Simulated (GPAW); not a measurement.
Consider AgBr (Fm-3m).

```
Ag Br
1.0
     0.00000    2.87015    2.87015
     2.87015    0.00000    2.87015
     2.87015    2.87015    0.00000
Ag Br
1 1
Cartesian
  0.0000 0.0000 0.0000
  2.8702 2.8702 2.8702
```

Absorber: atom 2, with 6 Ag at 2.87 Å (octahedral, site symmetry m-3m). Method: GPAW, PBE, full core hole (charged cell), 8-atom cell with 5.7 Å between holes, 4×4×4 k points, dipole transitions, Gaussian full width 2.52 eV up to 4 eV, rising linearly to 3.5 eV at 25 eV.

The database entry behind the starting cell differs from later determinations by our own check (about 0.6 % short of the room-temperature cell), so it need not match the best structure at ambient conditions.

Where do the maxima of the Br K edge fall?

Main maxima up to 30 eV above the zero (height): 6.8 eV (2.28), 17.8 eV (1.30) and 26.6 eV (1.51). A K edge sees empty p states on the absorber. 

The Br K spectrum (energy from the lowest empty level; intensity scaled to a mean of 1 over the first 20 eV):

```
E (eV)  intensity
  -2.0       0.00
  -1.5       0.00
  -1.0       0.01
  -0.5       0.04
   0.0       0.09
   0.5       0.18
   1.0       0.32
   1.5       0.50
   2.0       0.68
   2.5       0.82
   3.0       0.91
   3.5       0.94
   4.0       0.97
   4.5       1.07
   5.0       1.29
   5.5       1.63
   6.0       1.99
   6.5       2.23
   7.0       2.25
   7.5       1.99
   8.0       1.57
   8.5       1.13
   9.0       0.78
   9.5       0.57
  10.0       0.46
  10.5       0.41
  11.0       0.39
  11.5       0.38
  12.0       0.39
  12.5       0.43
  13.0       0.52
  13.5       0.63
  14.0       0.77
  14.5       0.90
  15.0       1.02
  15.5       1.11
  16.0       1.18
  16.5       1.23
  17.0       1.27
  17.5       1.29
  18.0       1.29
  18.5       1.27
  19.0       1.24
  19.5       1.20
  20.0       1.17
  20.5       1.15
  21.0       1.15
  21.5       1.17
  22.0       1.21
  22.5       1.25
  23.0       1.29
  23.5       1.32
  24.0       1.35
  24.5       1.38
  25.0       1.42
  25.5       1.46
  26.0       1.49
  26.5       1.51
  27.0       1.49
  27.5       1.46
  28.0       1.40
  28.5       1.34
  29.0       1.26
  29.5       1.19
  30.0       1.13
  30.5       1.08
  31.0       1.05
  31.5       1.04
  32.0       1.04
```

The script folds with a Gaussian, whereas the core hole's own line is a Lorentzian, so the onset is too steep and the first peak too high. The holes are only 5.7 Å apart, so the shape is probably not converged with cell size; no larger cell was run here. Lifetime broadening is put in by hand, and intensities beyond about 20 eV depend on it and on the partial waves. The structure is a published determination, not relaxed.

Measured cost of the runs behind these results (GPAW, PBE, AgBr, cutoff 430 eV), all on 2 MPI ranks of Arm Neoverse V1, shared host:

| run | atoms | k-mesh | spectrum's k-mesh | empty bands | core hole | wall time |
| --- | --- | --- | --- | --- | --- | --- |
| SCF | 2 | 8×8×8 | – | – | – | 6.8 s |
| core-level spectrum | 8 | 3×3×3 | 4×4×4 | 115 | FCH | 98 s |

[Banner, clock and machine lines of the logs are left out without a mark of their own.]

[Logs are printed without paths, hosts, clocks, repeated set-up lines and the standing remarks that a program may print on its own settings, such as how far it seeks lower states.]

[Hosts, paths, dates, database ids (printed as entryN), source tags and the programs' standing remarks are cut or masked in the printed files.]

[Lists of maxima count a maximum above −3 eV only where it reaches 4 % of the highest in the window and stands out from its surroundings by 2 % of it (1.5 % where it reaches 55 %); shoulders and weaker maxima are passed over, and of the rest the first, up to two pre-edge ones and the few strongest are named.]
